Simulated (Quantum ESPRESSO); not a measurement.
# Bands by layer and vacuum level of bilayer T-MgI2, part 7 of 8

How far below the vacuum do the levels of bilayer T-MgI2 lie, and where along the normal do they sit?

Quantum ESPRESSO 7.5; DFT, PBEsol, plane waves, ultrasoft GBRV pseudopotentials, scalar-relativistic (the session's first sound run).

So far. Step 2 (The crystal that the slab is cut from: self-consistent …): At this level the gap is 3.43 eV on the k-mesh of the self-consistent run, which can miss the band edges.

## Step 8: Bands by layer (continued)

States with weight above 0.08 nearest the zero at K of the zone, within the window kept, -3.7 to 6.3 eV (levels that the program groups as degenerate share a row):

| E (eV) | weight, total | weight, top | weight, middle |
| --- | --- | --- | --- |
| -3.34 | 1.00 | 0.28 | 0.44 |
| -3.19 | 1.00 | 0.34 | 0.31 |
| -2.76 | 2.00 | 0.51 | 0.99 |
| -2.44 | 2.00 | 0.74 | 0.52 |
| -2.14 | 1.00 | 0.31 | 0.38 |
| -1.89 | 1.00 | 0.26 | 0.48 |
| -1.03 | 2.00 | 0.69 | 0.61 |
| -0.54 | 2.00 | 0.57 | 0.85 |
| 4.16 | 1.00 | 0.34 | 0.33 |
| 4.80 | 1.00 | 0.38 | 0.23 |

States with weight above 0.08 nearest the zero at Γ of the zone, within the window kept, -3.7 to 6.3 eV (levels that the program groups as degenerate share a row):

| E (eV) | weight, total | weight, top | weight, middle |
| --- | --- | --- | --- |
| -3.43 | 1.00 | 0.30 | 0.40 |
| -2.83 | 1.00 | 0.39 | 0.21 |
| -1.06 | 1.00 | 0.35 | 0.31 |
| -0.41 | 2.00 | 0.40 | 1.21 |
| -0.31 | 2.00 | 0.63 | 0.74 |
| -0.13 | 1.00 | 0.29 | 0.41 |
| -0.07 | 2.00 | 0.73 | 0.53 |
| 0.00 | 2.00 | 0.51 | 0.98 |
| 3.93 | 1.00 | 0.31 | 0.37 |
| 4.46 | 1.00 | 0.40 | 0.19 |

States with weight above 0.08 nearest the zero at M of the zone, within the window kept, -3.7 to 6.3 eV (levels that the program groups as degenerate share a row):

| E (eV) | weight, total | weight, top | weight, middle |
| --- | --- | --- | --- |
| -3.15 | 1.00 | 0.35 | 0.31 |
| -2.87 | 1.00 | 0.31 | 0.39 |
| -1.72 | 1.00 | 0.29 | 0.41 |
| -1.36 | 1.00 | 0.23 | 0.53 |
| -1.21 | 1.00 | 0.38 | 0.24 |
| -1.20 | 1.00 | 0.33 | 0.34 |
| -0.76 | 1.00 | 0.27 | 0.47 |
| -0.67 | 1.00 | 0.34 | 0.32 |
| -0.59 | 1.00 | 0.33 | 0.34 |
| -0.40 | 1.00 | 0.24 | 0.51 |

## Step 9: With spin–orbit coupling: self-consistent run

This step: DFT, PBEsol, plane waves, norm-conserving PseudoDojo pseudopotentials, with spin-orbit coupling (Quantum ESPRESSO 7.5).

Spin–orbit coupling splits and shifts levels of heavy atoms, so the bands are solved again with spinors.

Input file scf.in:

```
&control
  calculation = 'scf'
  prefix = 'pes'
  outdir = './tmp'
  pseudo_dir = './pp'
  tprnfor = .true.
/
&system
  ibrav = 0
  nat = 6
  ntyp = 2
  ecutwfc = 84.0
  ecutrho = 336.0
  occupations = 'smearing'
  nbnd = 72
  smearing = 'fd'
  degauss = 0.00147
  noncolin = .true.
  lspinorb = .true.
/
&electrons
  conv_thr = 3.6e-08
  mixing_beta = 0.3
  electron_maxstep = 120
  mixing_mode = 'local-TF'
/
ATOMIC_SPECIES
I 126.9045 I.upf
Mg 24.3050 Mg.upf
CELL_PARAMETERS angstrom
 4.139999900 0.000000000 0.000000000
 -2.069999950 3.585343410 0.000000000
 0.000000000 0.000000000 25.319999250
ATOMIC_POSITIONS crystal
I 0.333333330 0.666666670 0.694186090
Mg 0.000000000 0.000000000 0.629130570
I 0.666666670 0.333333330 0.564243990
I 0.333333330 0.666666670 0.435756010
Mg 0.000000000 0.000000000 0.370869430
I 0.666666670 0.333333330 0.305813910
K_POINTS automatic
6 6 1 0 0 0
```

Launch:

```bash
OMP_NUM_THREADS=1 mpirun -n 4 pw.x -nk 4 -in scf.in > scf.out
```

The program printed:

```text
[banner, memory and clock lines left out]
Program PWSCF v.7.5 starts

          URL

     Message from routine setup:
     using ibrav=0 with symmetry is DISCOURAGED, use correct ibrav instead

     G-vector sticks info

     bravais-lattice index     =            0
     lattice parameter (alat)  =       7.8235  a.u.
     unit-cell volume          =    2536.2460 (a.u.)^3
     number of atoms/cell      =            6
     number of atomic types    =            2
     number of electrons       =        48.00
     number of Kohn-Sham states=           72
     kinetic-energy cutoff     =      84.0000  Ry
     charge density cutoff     =     336.0000  Ry
     scf convergence threshold =      3.6E-08
     mixing beta               =       0.3000
     number of iterations used =            8  local-TF  mixing
     Exchange-correlation= PBESOL
                           (   1   4  10   8   0   0   0)
     Non magnetic calculation with spin-orbit

     celldm(1)=   7.823466  celldm(2)=   0.000000  celldm(3)=   0.000000
     celldm(4)=   0.000000  celldm(5)=   0.000000  celldm(6)=   0.000000

     crystal axes: (cart. coord. in units of alat)
               a(1) = (   1.000000   0.000000   0.000000 )
               a(2) = (  -0.500000   0.866025   0.000000 )
               a(3) = (   0.000000   0.000000   6.115942 )

     reciprocal axes: (cart. coord. in units 2 pi/alat)
               b(1) = (  1.000000  0.577351 -0.000000 )
               b(2) = (  0.000000  1.154701  0.000000 )
               b(3) = (  0.000000 -0.000000  0.163507 )

     PseudoPot. # 1 for I  read from file:
     ./pp/I.upf
     Pseudo is Norm-conserving + core correction, Zval =  7.0
     Generated using ONCVPSP code by D. R. Hamann
     Using radial grid of 1210 points, 10 beta functions with:
                l(1) =   0
                l(2) =   0
                l(3) =   1
                l(4) =   1
                l(5) =   1
                l(6) =   1
                l(7) =   2
                l(8) =   2
                l(9) =   2
               l(10) =   2

     PseudoPot. # 2 for Mg read from file:
     ./pp/Mg.upf
     Pseudo is Norm-conserving, Zval = 10.0
     Generated using ONCVPSP code by D. R. Hamann
     Using radial grid of 1510 points,  6 beta functions with:
                l(1) =   0
                l(2) =   0
                l(3) =   1
                l(4) =   1
                l(5) =   1
                l(6) =   1

     atomic species   valence    mass     pseudopotential
     I                 7.00   126.90450     I ( 1.00)
     Mg               10.00    24.30500     Mg( 1.00)

     12 Sym. Ops., with inversion, found

   Cartesian axes

     site n.     atom                  positions (alat units)
         1        I      tau(   1) = (  -0.0000000   0.5773500   4.2456019  )
         2        Mg     tau(   2) = (   0.0000000   0.0000000   3.8477261  )
         3        I      tau(   3) = (   0.5000000   0.2886750   3.4508835  )
         4        I      tau(   4) = (  -0.0000000   0.5773500   2.6650585  )
         5        Mg     tau(   5) = (   0.0000000   0.0000000   2.2682159  )
         6        I      tau(   6) = (   0.5000000   0.2886750   1.8703401  )

     number of k points=     7  Fermi-Dirac smearing, width (Ry)=  0.0015
                       cart. coord. in units 2pi/alat
        k(    1) = (   0.0000000   0.0000000   0.0000000), wk =   0.0277778
        k(    2) = (   0.0000000   0.1924502   0.0000000), wk =   0.1666667
        k(    3) = (   0.0000000   0.3849004   0.0000000), wk =   0.1666667
        k(    4) = (   0.0000000  -0.5773505   0.0000000), wk =   0.0833333
        k(    5) = (   0.1666667   0.2886753   0.0000000), wk =   0.1666667
        k(    6) = (   0.1666667   0.4811254   0.0000000), wk =   0.3333333
        k(    7) = (   0.3333333   0.5773505   0.0000000), wk =   0.0555556

     Dense  grid:   263931 G-vectors     FFT dimensions: (  45,  45, 288)

     Initial potential from superposition of free atoms

     starting charge      47.9981, renormalised to      48.0000

     negative rho (up, down):  2.490E-05 0.000E+00
     Starting wfcs are   52 randomized atomic wfcs +   20 random wfcs

     per-process dynamical memory:   549.6 Mb

     Self-consistent Calculation

     iteration #  1     ecut=    84.00 Ry     beta= 0.30
     Davidson diagonalization with overlap
     ethr =  1.00E-02,  avg # of iterations =  8.7

     Threshold (ethr) on eigenvalues was too large:
     Diagonalizing with lowered threshold

     Davidson diagonalization with overlap
     ethr =  1.36E-04,  avg # of iterations =  8.6

     total energy              =    -341.36612565 Ry
     estimated scf accuracy    <       0.06408266 Ry

     iteration #  2     ecut=    84.00 Ry     beta= 0.30
     Davidson diagonalization with overlap
     ethr =  1.34E-04,  avg # of iterations =  1.0

     total energy              =    -341.34904571 Ry
     estimated scf accuracy    <       0.04202325 Ry

     iteration #  3     ecut=    84.00 Ry     beta= 0.30
     Davidson diagonalization with overlap
     ethr =  8.75E-05,  avg # of iterations =  3.4

     total energy              =    -341.35276874 Ry
     estimated scf accuracy    <       0.00224797 Ry

     iteration #  4     ecut=    84.00 Ry     beta= 0.30
     Davidson diagonalization with overlap
     ethr =  4.68E-06,  avg # of iterations = 12.4

     total energy              =    -341.35289531 Ry
     estimated scf accuracy    <       0.00027097 Ry

     iteration #  5     ecut=    84.00 Ry     beta= 0.30
     Davidson diagonalization with overlap
     ethr =  5.65E-07,  avg # of iterations =  2.0

     total energy              =    -341.35294207 Ry
     estimated scf accuracy    <       0.00002768 Ry

     iteration #  6     ecut=    84.00 Ry     beta= 0.30
     Davidson diagonalization with overlap
     ethr =  5.77E-08,  avg # of iterations =  3.7

     total energy              =    -341.35294648 Ry
     estimated scf accuracy    <       0.00000338 Ry

     iteration #  7     ecut=    84.00 Ry     beta= 0.30
     Davidson diagonalization with overlap
     ethr =  7.03E-09,  avg # of iterations =  1.6

     total energy              =    -341.35295149 Ry
     estimated scf accuracy    <       0.00000240 Ry

     iteration #  8     ecut=    84.00 Ry     beta= 0.30
     Davidson diagonalization with overlap
     ethr =  5.01E-09,  avg # of iterations =  8.9

     total energy              =    -341.35295209 Ry
     estimated scf accuracy    <       0.00000092 Ry

     iteration #  9     ecut=    84.00 Ry     beta= 0.30
     Davidson diagonalization with overlap
     ethr =  1.92E-09,  avg # of iterations =  7.4

     negative rho (up, down):  1.284E-04 0.000E+00

     total energy              =    -341.35295277 Ry
     estimated scf accuracy    <       0.00000057 Ry

     iteration # 10     ecut=    84.00 Ry     beta= 0.30
     Davidson diagonalization with overlap
     ethr =  1.18E-09,  avg # of iterations =  6.6

     negative rho (up, down):  1.119E-04 0.000E+00

     total energy              =    -341.35295272 Ry
     estimated scf accuracy    <       0.00000006 Ry

     iteration # 11     ecut=    84.00 Ry     beta= 0.30
     Davidson diagonalization with overlap
     ethr =  1.29E-10,  avg # of iterations =  1.6

     End of self-consistent calculation

          k = 0.0000 0.0000 0.0000 ( 33091 PWs)   bands (ev):

   -75.9522 -75.9522 -75.9522 -75.9522 -43.0833 -43.0833 -43.0833 -43.0833
   -42.7955 -42.7955 -42.7955 -42.7955 -42.7949 -42.7949 -42.7949 -42.7949
   -13.2676 -13.2676 -13.1248 -13.1248 -12.6791 -12.6791 -12.5217 -12.5217
    -4.6859  -4.6859  -4.1064  -4.1064  -2.5456  -2.5456  -2.0212  -2.0212
    -1.9456  -1.9456  -1.8381  -1.8381  -1.4065  -1.4065  -1.2487  -1.2487
    -1.1467  -1.1467  -0.9319  -0.9319  -0.9046  -0.9046  -0.8283  -0.8283
     2.7465   2.7465   3.2806   3.2806   3.5576   3.5576   3.6386   3.6386
     4.8005   4.8005   4.9647   4.9647   5.4004   5.4004   5.4163   5.4163
     5.5404   5.5404   5.5679   5.5679   5.7462   5.7462   6.7030   6.7031

          k = 0.0000 0.1925 0.0000 ( 33046 PWs)   bands (ev):

   -75.9522 -75.9522 -75.9522 -75.9522 -43.0833 -43.0833 -43.0833 -43.0833
   -42.7955 -42.7955 -42.7955 -42.7955 -42.7951 -42.7951 -42.7951 -42.7951
   -13.1214 -13.1214 -12.9880 -12.9880 -12.5878 -12.5878 -12.4477 -12.4477
    -4.5246  -4.5246  -4.0981  -4.0981  -2.9662  -2.9662  -2.7442  -2.7442
    -2.3955  -2.3955  -2.2722  -2.2722  -1.8813  -1.8813  -1.6853  -1.6853
    -1.5707  -1.5707  -1.4050  -1.4050  -1.1943  -1.1943  -0.9295  -0.9295
     3.4952   3.4952   3.6427   3.6427   4.2263   4.2263   4.3967   4.3967
[...]
k = 0.0000 0.3849 0.0000 ( 32996 PWs)   bands (ev):

[...]
k = 0.0000-0.5774 0.0000 ( 32960 PWs)   bands (ev):

[...]
k = 0.1667 0.2887 0.0000 ( 33021 PWs)   bands (ev):

[...]
k = 0.1667 0.4811 0.0000 ( 32936 PWs)   bands (ev):

[...]
k = 0.3333 0.5774 0.0000 ( 32952 PWs)   bands (ev):

[...]
-42.7957 -42.7957 -42.7957 -42.7957 -42.7956 -42.7956 -42.7956 -42.7956
   -12.3611 -12.3611 -12.3611 -12.3611 -12.3158 -12.3158 -12.3158 -12.3158
    -4.6293  -4.6293  -4.5050  -4.5050  -4.2091  -4.2091  -3.9478  -3.9478
    -3.8038  -3.8038  -3.4916  -3.4916  -3.3002  -3.3002  -3.0836  -3.0836
    -2.2224  -2.2224  -2.0966  -2.0966  -1.7904  -1.7904  -1.5947  -1.5947
     2.9693   2.9693   3.6098   3.6098   4.9236   4.9236   4.9679   4.9679
     5.7533   5.7533   5.8342   5.8342   6.3841   6.3841   6.7773   6.7773
     6.8532   6.8532   7.0072   7.0072   7.1386   7.1390   7.3188   7.3229

     the Fermi energy is    -0.1128 ev

!    total energy              =    -341.35295214 Ry
     estimated scf accuracy    <       0.00000003 Ry
     smearing contrib. (-TS)   =      -0.00000000 Ry
     internal energy E=F+TS    =    -341.35295214 Ry

     The total energy is F=E-TS. E is the sum of the following terms:
     one-electron contribution =   -1381.00665943 Ry
     hartree contribution      =     687.48152093 Ry
     xc contribution           =     -62.99764771 Ry
     ewald contribution        =     415.16983407 Ry

     convergence has been achieved in  11 iterations

     Forces acting on atoms (cartesian axes, Ry/au):

     atom    1 type  1   force =     0.00000000    0.00000000    0.00447259
     atom    2 type  2   force =     0.00000000    0.00000000    0.00093090
     atom    3 type  1   force =     0.00000000   -0.00000000   -0.00086893
     atom    4 type  1   force =     0.00000000    0.00000000    0.00086893
     atom    5 type  2   force =     0.00000000   -0.00000000   -0.00093090
     atom    6 type  1   force =     0.00000000    0.00000000   -0.00447259

     Total force =     0.006577     Total SCF correction =     0.000429

     XML data file, charge density, pseudopotentials, collected wavefunctions

                                        0.00s GPU  (     163 calls)
```

Elapsed: 5.5 min, on 4 MPI ranks of Arm Neoverse V1, shared host.

This step gave:

| Item | Value |
| --- | --- |
| free energy | -4644.3435 eV |
| Fermi energy | -0.1128 eV |
| gap on the k-mesh | 3.256 eV |

## Step 10: With spin–orbit coupling: planar potential

pp.x writes the bare plus Hartree potential and average.x takes its planar mean, whose flat part in the vacuum is the vacuum level.

Input file pp.in:

```
&inputpp
  prefix = 'pes'
  outdir = './tmp'
  filplot = 'v.dat'
  plot_num = 11
/
```

Input file average.in:

```
1
v.dat
1.0
400
3
3.779
```

Launch:

```bash
OMP_NUM_THREADS=1 pp.x -in pp.in > pp.out
OMP_NUM_THREADS=1 average.x < average.in > average.out
```

The program printed:

```text
[banner, memory and clock lines left out]
Program POST-PROC v.7.5 starts

          URL

     ./tmp/pes.save/

     IMPORTANT: XC functional enforced from input :
     Exchange-correlation= PBESOL
                           (   1   4  10   8   0   0   0)
     Any further DFT definition will be discarded
     Please, verify this is what you really want

     G-vector sticks info

     Calling punch_plot, plot_num =  11
     Writing data to file  v.dat
     Message from routine chdens:
     namelist plot not found or invalid, exiting
```

Elapsed: 2.1 s, on 1 MPI rank.

This step gave:

| Item | Value |
| --- | --- |
| ionisation potential, upper face | 6.033 eV |
| upper vacuum level less the lowest empty level (Kohn–Sham affinity) | 2.776 eV |
| ionisation potential, lower face | 6.033 eV |

From the valence-band maximum. Planar mean, electrostatic potential against z:

| z (Å) | planar mean, electrostatic potential (eV) |
| --- | --- |
| 0.0 | 6.03 |
| 0.5 | 6.03 |
| 1.0 | 6.03 |
| 1.5 | 6.03 |
| 2.0 | 6.03 |
| 2.5 | 6.03 |
| 3.0 | 6.03 |
| 3.5 | 6.03 |
| 4.0 | 6.03 |
| 4.5 | 6.03 |
| 5.0 | 6.02 |
| 5.5 | 5.97 |
| 6.0 | 5.74 |
| 6.5 | 4.68 |
| 7.0 | 0.531 |
| 7.5 | -7.14 |
| 8.0 | -7.62 |
| 8.5 | -1.94 |
| 9.0 | -2.16 |
| 9.5 | -4.68 |
| 10.0 | -1.09 |
| 10.5 | -4.38 |
| 11.0 | -8.81 |
| 11.5 | -3.91 |
| 12.0 | 2.99 |
| 12.5 | 5.11 |
| 13.0 | 4.72 |
| 13.5 | 1.08 |
| 14.0 | -6.64 |
| 14.5 | -8.05 |
| 15.0 | -2.35 |
| 15.5 | -1.89 |
| 16.0 | -4.87 |
| 16.5 | -1.15 |
| 17.0 | -3.80 |
| 17.5 | -8.71 |
| 18.0 | -4.59 |
| 18.5 | 2.65 |
| 19.0 | 5.25 |
| 19.5 | 5.86 |
| 20.0 | 5.99 |
| 20.5 | 6.02 |
| 21.0 | 6.03 |
| 21.5 | 6.03 |
| 22.0 | 6.03 |
| 22.5 | 6.03 |
| 23.0 | 6.03 |
| 23.5 | 6.03 |
| 24.0 | 6.03 |
| 24.5 | 6.03 |
| 25.0 | 6.03 |

[end of part 7 of 8]

[Logs are printed without paths, hosts, clocks, repeated set-up lines and the standing remarks that a program may print on its own settings, such as how far it seeks lower states.]

[Hosts, paths, dates, database ids (printed as entryN), source tags and the programs' standing remarks are cut or masked in the printed files.]

[Maps of the electrostatic potential energy from the unnamed code leave out the sawtooth potential of an applied field or a dipole correction, so their vacuum need not be flat; work functions include it.]
